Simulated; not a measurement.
**V_O (site 1) in KSbO3 (R-3): charge-transition levels and formation energies**

Wanted: the transition levels of a vacancy in KSbO3 (R-3), from a cell of 40 host atoms with 1 O taken out.

Program: an electronic-structure code. Level of theory: place-levels on r2SCAN runs: charge-transition levels and formation energies with image-charge correction and potential alignment at the atomic sites. Results are calculated unless marked as measured.

Most raw output is cut from this account.

## (1) The starting structure

The cell holds 39 atoms: 8 K, 8 Sb and 23 O. Cell: a = 10.795 Å, b = 10.795 Å, c = 6.851 Å, α = 66.8°, β = 66.8°, γ = 60.0°. It derives from KSbO3 (space group R-3). Nearest the centre at fractional (0.519, 0.417, 0.687): Sb33 at 2.00 Å, Sb3 at 2.02 Å, O19 at 2.53 Å, K21 at 2.59 Å, O6 at 2.83 Å, O18 at 2.83 Å, K2 at 2.88 Å, O37 at 2.90 Å.

Structure file:

```xyz
39
Lattice="-5.3974 9.3486 0.0000 -10.7948 0.0000 0.0000 -2.6987 1.5581 6.1013" Properties=species:S:1:pos:R:3 pbc="T T T"
K    -5.3974    3.1162    5.6432
K    -5.3974    3.1162    0.4581
Sb   -8.0961    4.6743    3.0014
Sb   -2.6987    1.5581    3.0999
O    -4.3045    1.2688    1.9125
O    -6.4903    4.9636    4.1888
O    -7.5437    3.0934    1.9125
O    -3.2511    3.1390    4.1888
O    -4.3440    4.9864    1.9125
O    -6.4508    1.2460    4.1888
K   -10.7948    3.1162    5.6432
K   -10.7948    3.1162    0.4581
Sb  -13.4935    4.6743    3.0014
Sb   -8.0961    1.5581    3.0999
O    -9.7019    1.2688    1.9125
O   -11.8877    4.9636    4.1888
O   -12.9411    3.0934    1.9125
O    -8.6485    3.1390    4.1888
O    -9.7414    4.9864    1.9125
O   -11.8482    1.2460    4.1888
K    -8.0961    7.7905    5.6432
K    -8.0961    7.7905    0.4581
Sb  -10.7948    9.3486    3.0014
Sb   -5.3974    6.2324    3.0999
O    -7.0032    5.9431    1.9125
O    -9.1890    9.6378    4.1888
O   -10.2424    7.7677    1.9125
O    -5.9498    7.8133    4.1888
O    -7.0427    9.6607    1.9125
K   -13.4935    7.7905    5.6432
K   -13.4935    7.7905    0.4581
Sb  -16.1922    9.3486    3.0014
Sb  -10.7948    6.2324    3.0999
O   -12.4006    5.9431    1.9125
O   -14.5864    9.6378    4.1888
O   -15.6398    7.7677    1.9125
O   -11.3472    7.8133    4.1888
O   -12.4401    9.6607    1.9125
O   -14.5469    5.9203    4.1888
```

The host's dielectric constants go in as inputs: (3.46, 3.46, 2.79) for the electrons alone, (8.47, 8.47, 6.13) with the ions, computed on the host (DFPT, PBEsol).

The cell's shortest repeat is 6.9 Å.

## (2) The runs of each charge state

Levels follow from differences of total energies between charge states, each relaxed by itself.

Each atom starts 0.08 Å or so off its site in a random direction. Forces are taken at the zone centre alone. The cell holds 1 electron more than the neutral one, with a uniform background that keeps it neutral on the whole. The electron count is odd, so at least one spin is unpaired; this run locks the moment at 1 μB.

One state's input; the others differ in charge, spin, start and seed, and in occupations where the table says so.

Contents of qm1_M1.relax/input.yaml:

```yaml
crystal:
  lattice:
    - [-2.69870378, 4.67429206, -1.0e-08]
    - [-5.39740755, 0.0, 0.0]
    - [-2.69870378, 1.55809737, 6.10133521]
  atoms:
    - { symbol: K, position: [0.35836087, 0.35836087, 0.92491738] }
    - { symbol: K, position: [0.64163913, 0.64163913, 0.07508262] }
    - { symbol: Sb, position: [0.83602372, 0.83602372, 0.49192883] }
    - { symbol: Sb, position: [0.16397628, 0.16397628, 0.50807117] }
    - { symbol: O, position: [0.16696371, 0.55729748, 0.31345867] }
    - { symbol: O, position: [0.83303629, 0.44270252, 0.68654133] }
    - { symbol: O, position: [0.55729748, 0.96228014, 0.31345867] }
    - { symbol: O, position: [0.44270252, 0.03771986, 0.68654133] }
    - { symbol: O, position: [0.96228014, 0.16696371, 0.31345867] }
    - { symbol: O, position: [0.03771986, 0.83303629, 0.68654133] }
  supercell: [2, 2, 1]
  defects: [{ vacancy: 29 }]
total_charge: -1
basis:
  ecutwfc: 500
  xc_grid: 2
hamiltonian:
  xc: r2scan
kpoints:
  mp_grid: { grid: [1, 1, 1] }
magnetization:
  spin_polarized: true
  initial_magnetization: 1
  spin_locking: { lock_magnetization: hard }
scf:
  occupations: { method: fixed }
  max_iter: 80
output:
  forces: true
  charged_corrections: { epsilon: [3.46, 3.46, 2.79], static_epsilon: [8.47, 8.47, 6.13] }
relax:
  f_tol: 0.02
  max_steps: 80
  random_displacement: { amplitude: 0.08, seed: 6343 }
checkpoint:
  write: "../qm1_M1.relax.run"
  compress: false
  write_wavefunctions: true
  write_every: 100000
```

The run is started by

```bash
$ dft run input.yaml --threads 4 --pin off --max-ram 6594MiB --backend cpu --events-out ev --progress --plain --runs-dir out
```

Defect states can disperse in a cell of this size, so the energy is taken again at a 2×2×2 shifted mesh, on the relaxed structure.

The run of this state that the levels use, under r2SCAN:

Contents of qm1_M1.point/input.yaml:

```yaml
crystal:
  checkpoint: "../qm1_M1.relax.run"
  host: checkpoint
total_charge: -1
basis:
  ecutwfc: 500
  xc_grid: 2
hamiltonian:
  xc: r2scan
kpoints:
  mp_grid: { grid: [2, 2, 2], shift: [0.5, 0.5, 0.5] }
magnetization:
  spin_polarized: true
  initial_magnetization: 1
  spin_locking: { lock_magnetization: hard }
scf:
  occupations: { method: fermi_dirac, width: 0.01 }
  max_iter: 80
output:
  forces: true
  eigenvalues: true
  charged_corrections:
    epsilon: [3.46, 3.46, 2.79]
    static_epsilon: [8.47, 8.47, 6.13]
    defect_position: [0.518517, 0.416566, 0.68707]
  eigenstates: { localisation: true }
  populations: true
  efg: {}
checkpoint:
  read: "../qm1_M1.relax.run"
  write: "../qm1_M1.point.run"
  compress: false
  write_wavefunctions: false
  write_every: 100000
```

Relaxations under r2SCAN at the zone centre alone; times on 4 threads of Arm Neoverse V2, shared host:

| charge | moment (μB) | occupations | outcome | steps | largest displacement against the far atoms (Å) | time |
| --- | --- | --- | --- | --- | --- | --- |
| −1 | 1 | fixed | converged | 8 | 0.27 | 1.8 min |
| 0 | 0 | fixed | converged | 13 | 0.37 | 74 s |
| +1 | 1 | fixed | converged | 10 | 0.32 | 2 min |
| +2 | 0 | fixed | converged | 7 | 0.63 | 44 s |

Single points under r2SCAN at a 2×2×2 shifted mesh; times on 4 threads of Arm Neoverse V2, shared host:

| charge | moment (μB) | occupations | outcome | time |
| --- | --- | --- | --- | --- |
| −1 | 1 | fermi-dirac | converged | 2.3 min |
| 0 | 0 | fermi-dirac | converged | 57 s |
| +1 | 1 | fermi-dirac | converged | 2.2 min |
| +2 | 0 | fermi-dirac | converged | 54 s |

Distances (Å) from the ideal centre to the nearest atoms after relaxation with r2SCAN:

| charge | moment (μB) | 1. | 2. | 3. | 4. | 5. | 6. |
| --- | --- | --- | --- | --- | --- | --- | --- |
| −1 | 1 | Sb 1.90 | Sb 2.04 | K 2.59 | O 2.63 | O 2.82 | K 2.89 |
| 0 | 0 | Sb 1.80 | Sb 2.33 | O 2.59 | K 2.60 | O 2.64 | O 2.76 |
| +1 | 1 | Sb 2.02 | Sb 2.33 | O 2.34 | K 2.59 | O 2.66 | O 2.80 |
| +2 | 0 | O 1.90 | Sb 2.29 | Sb 2.31 | K 2.60 | O 2.67 | O 2.81 |

## (3) Placing the levels, r2SCAN

A charged cell interacts with its images and the background, and its potential has another zero than the host's. place-levels removes the first by a point-charge model, screened by the static dielectric constant since the ions have relaxed around the charge, and the second by comparing potentials at atoms far from the defect.

The host is a run of the defect-free crystal in the same cutoffs, grids and k-points, so that basis and sampling errors cancel in part in the differences. The host is run in a cell of 10 atoms on a matching mesh. Its band edges are searched through the zone by a band path, so the gap is smaller than, or equal to, that on the mesh. Chemical potentials are energies per atom of O (O2 molecule), run with the same functional and cutoff.

Contents of levels.point.yaml:

```yaml
host:
  run: host.point.run
states: [qm1_M1.point.run, q0.point.run, qp1_M1.point.run, qp2.point.run]
geometry_from:
  qm1_M1.point.run: qm1_M1.relax.run
  q0.point.run: q0.relax.run
  qp1_M1.point.run: qp1_M1.relax.run
  qp2.point.run: qp2.relax.run
  host.point.run: host.relax.run
chemical_potentials:
  O:
    energy: -565.983079
    dataset: "<sha256 of the dataset>"
```

The run is started by

```bash
$ dft place-levels levels.point.yaml -- --threads 4 --pin off --max-ram 6594MiB
```

The job ended after 0.19 s (4 threads of Arm Neoverse V2, shared host).

Levels between the charges placed, in eV above the valence top:

|  | gap (eV) | (+2/+1) | (+1/0) | (0/−1) |
| --- | --- | --- | --- | --- |
| r2SCAN | 3.59 | 2.11 | 2.01 | 3.63 |

Corrections by state:

| charge | moment (μB) | image terms and alignment (eV) | band filling (eV) | ε used | over the lowest of its charge, as the program ranks them, band filling apart (eV) |
| --- | --- | --- | --- | --- | --- |
| +2 | 0.0 | 0.739 | - | principal values (6.13, 8.47, 8.47) | 0.000 |
| +1 | 1.0 | 0.163 | - | principal values (6.13, 8.47, 8.47) | 0.000 |
| 0 | 0.0 | 0.000 | - | - | 0.000 |
| −1 | 1.0 | 0.308 | - | principal values (6.13, 8.47, 8.47) | 0.000 |

From the program's caveats on the states, each cut to its opening words:

- charge +2, +1 (1 μB), −1 (1 μB): how wide its charge is, is not read beside other atoms or cores, and a band state would take no correction
- charge +2: the far atoms show a dipole or second moment of the defect's charge, for which the correction takes or leaves out 0.216 eV: further moments aren't read, and [...]
- charge +2: its displacements don't fall off away from the defect: farther atoms stand 0.096 Å off the host's places
- charge +1 (1 μB): the host's ions (past the first shell or, of a walk that freed a part, those that it held) aren't shown at rest: they stand up to 0.205 Å off their sites, 0.65 [...]
- charge +1 (1 μB): the far atoms show a dipole or second moment of the defect's charge, for which the correction takes or leaves out 0.103 eV: further moments aren't read, and [...]
- charge +1 (1 μB): its displacements don't fall off away from the defect: farther atoms stand 0.055 Å off the host's places
- charge +1 (1 μB), −1 (1 μB): flagged: stability check not made
- charge 0: its alignment with the host at atomic sites is doubtful: the mean over the far sites moves by -0.0882 eV from their farther parts to their nearer, more than [...]
- charge 0: the far atoms show a dipole or second moment of the defect's charge, for which the correction takes or leaves out 0.113 eV: further moments aren't read, and [...]
- charge 0: its displacements don't fall off away from the defect: farther atoms stand 0.097 Å off the host's places
- charge −1 (1 μB): its displacements don't fall off away from the defect: farther atoms stand 0.089 Å off the host's places

Chemical potentials of the elements' reference phases, run alike. Formation energies (elemental references), with the Fermi level at the valence top and at the conduction bottom (gap 3.59 eV):

| charge | at valence top (eV) | at conduction bottom (eV) | correction included (eV) |
| --- | --- | --- | --- |
| +2 | -0.22 | 6.97 | 0.74 |
| +1 | 1.89 | 5.48 | 0.16 |
| 0 | 3.89 | 3.89 | 0.00 |
| −1 | 7.53 | 3.93 | 0.31 |

```csv
Fermi level (eV),lowest formation energy (eV)
0.00,-0.22
0.33,0.43
0.65,1.09
0.98,1.74
1.31,2.39
1.63,3.04
1.96,3.70
2.29,3.89
2.61,3.89
2.94,3.89
3.27,3.89
3.59,3.89
```

The lowest state changes at 2.06 eV (+2/0) above the valence top. The step +2/0 skips a computed charge state: negative-U behaviour.

## (4) The same at the relaxations' own k-points

The relaxations' own energies give the levels at their sampling, for comparison.

Contents of levels.relax_mesh.yaml:

```yaml
host:
  run: host.relax.run
states: [qm1_M1.relax.run, q0.relax.run, qp1_M1.relax.run, qp2.relax.run]
chemical_potentials:
  O:
    energy: -565.983079
    dataset: "<sha256 of the dataset>"
```

The run is started by

```bash
$ dft place-levels levels.relax_mesh.yaml -- --threads 4 --pin off --max-ram 6594MiB
```

The job ended after 0.1 s (4 threads).

Levels between neighbouring charges, in eV above the valence top:

|  | gap (eV) | (+2/+1) | (+1/0) | (0/−1) |
| --- | --- | --- | --- | --- |
| the zone centre alone | 3.59 | 1.93 | 1.89 | 3.66 |
| a 2×2×2 shifted mesh | 3.59 | 2.11 | 2.01 | 3.63 |

Going from the zone centre alone to a 2×2×2 shifted mesh moves the levels that carry no band-filling term by up to 0.18 eV and formation energies against the elements by up to 0.28 eV.

## (5) A changed set-up

The levels are placed again with one choice changed, to see how much they rest on it.

levels.try0.yaml is levels.point.yaml with these lines changed:

```diff
+epsilon: 1.0001
+static_epsilon: 1.0001
```

The run is started by

```bash
$ dft place-levels levels.try0.yaml -- --threads 4 --pin off --max-ram 6594MiB
```

Wall time 0.18 s (4 threads of Arm Neoverse V2, shared host).

The change: no screening of the image charge.

Levels in eV above the valence top; the changed ones are not the defect's:

|  | gap (eV) | (+2/+1) | (+1/0) | (0/−1) |
| --- | --- | --- | --- | --- |
| changed | 3.59 | -0.81 | 0.68 | 4.05 |
| as set up | 3.59 | 2.11 | 2.01 | 3.63 |

The largest shift is 2.92 eV, band-filling terms included.

## (6) What came out

| Property | Result |
| --- | --- |
| gap of the host | 3.59 eV (r2SCAN) |
| level (plus 2/plus 1) | 2.11 eV above the valence top, not a change between lowest states |
| level (plus 1/0) | 2.01 eV above the valence top, not a change between lowest states |
| level (0/minus 1) | 3.63 eV above the valence top, past the conduction bottom |
| level (plus 2/0) | 2.06 eV above the valence top |
| lowest of the charges placed, just above the valence top (0.02 eV) | +2 |
| lowest of the charges placed, just below the conduction bottom (0.02 eV) | 0 |
| lowest formation energy at mid-gap of the charges run, elemental references | 3.37 eV |

In words: Of the charges placed (−1, 0, +1 and +2), the lowest changes at 2.06 eV (+2/0) above the valence top, in a gap of 3.59 eV. (+2/0) passes over charge +1, which lies 0.05 eV above the two there; a lower structure or spin state of it, if missed, would change that. (0/−1) lies 0.04 eV from a band edge, less than the doubt on such levels. Charges above +2 were not placed, so these runs say nothing of levels that involve them. States placed: +2 at 0 μB; +1 at 1 μB; 0 at 0 μB; −1 at 1 μB. Other spin states or structures, where not listed, weren't placed. Going from the zone centre alone to a 2×2×2 shifted mesh moves the levels that carry no band-filling term by up to 0.18 eV and formation energies against the elements by up to 0.28 eV. The program doubts the alignment of potentials for at least one state, a sign that the cell is small. Keep in mind: the images are only 6.9 Å apart; r2SCAN makes the gap too small and tends to spread out bound carriers; where a gas molecule sets a chemical potential or the host's formation energy, its binding is uncorrected; spin–orbit coupling, which can matter with heavy atoms, is left out; force components of up to 0.41 eV/Å remain in a run at the final settings.

[Logs are printed without paths, hosts, clocks, repeated set-up lines and the standing remarks that a program may print on its own settings, such as how far it seeks lower states.]

[Hosts, paths, dates, database ids (printed as entryN), source tags and the programs' standing remarks are cut or masked in the printed files.]

[Where a table of states has a column of steps, it counts the stored structures, which are thinned; the runs took as many ionic steps or more.]

[A defect's name tells the site on which it was built; relaxed atoms can leave that site.]

[For some hosts the program warned that the k-mesh of the response run may be too coarse for force constants and the static dielectric constant; such warnings are not shown here.]
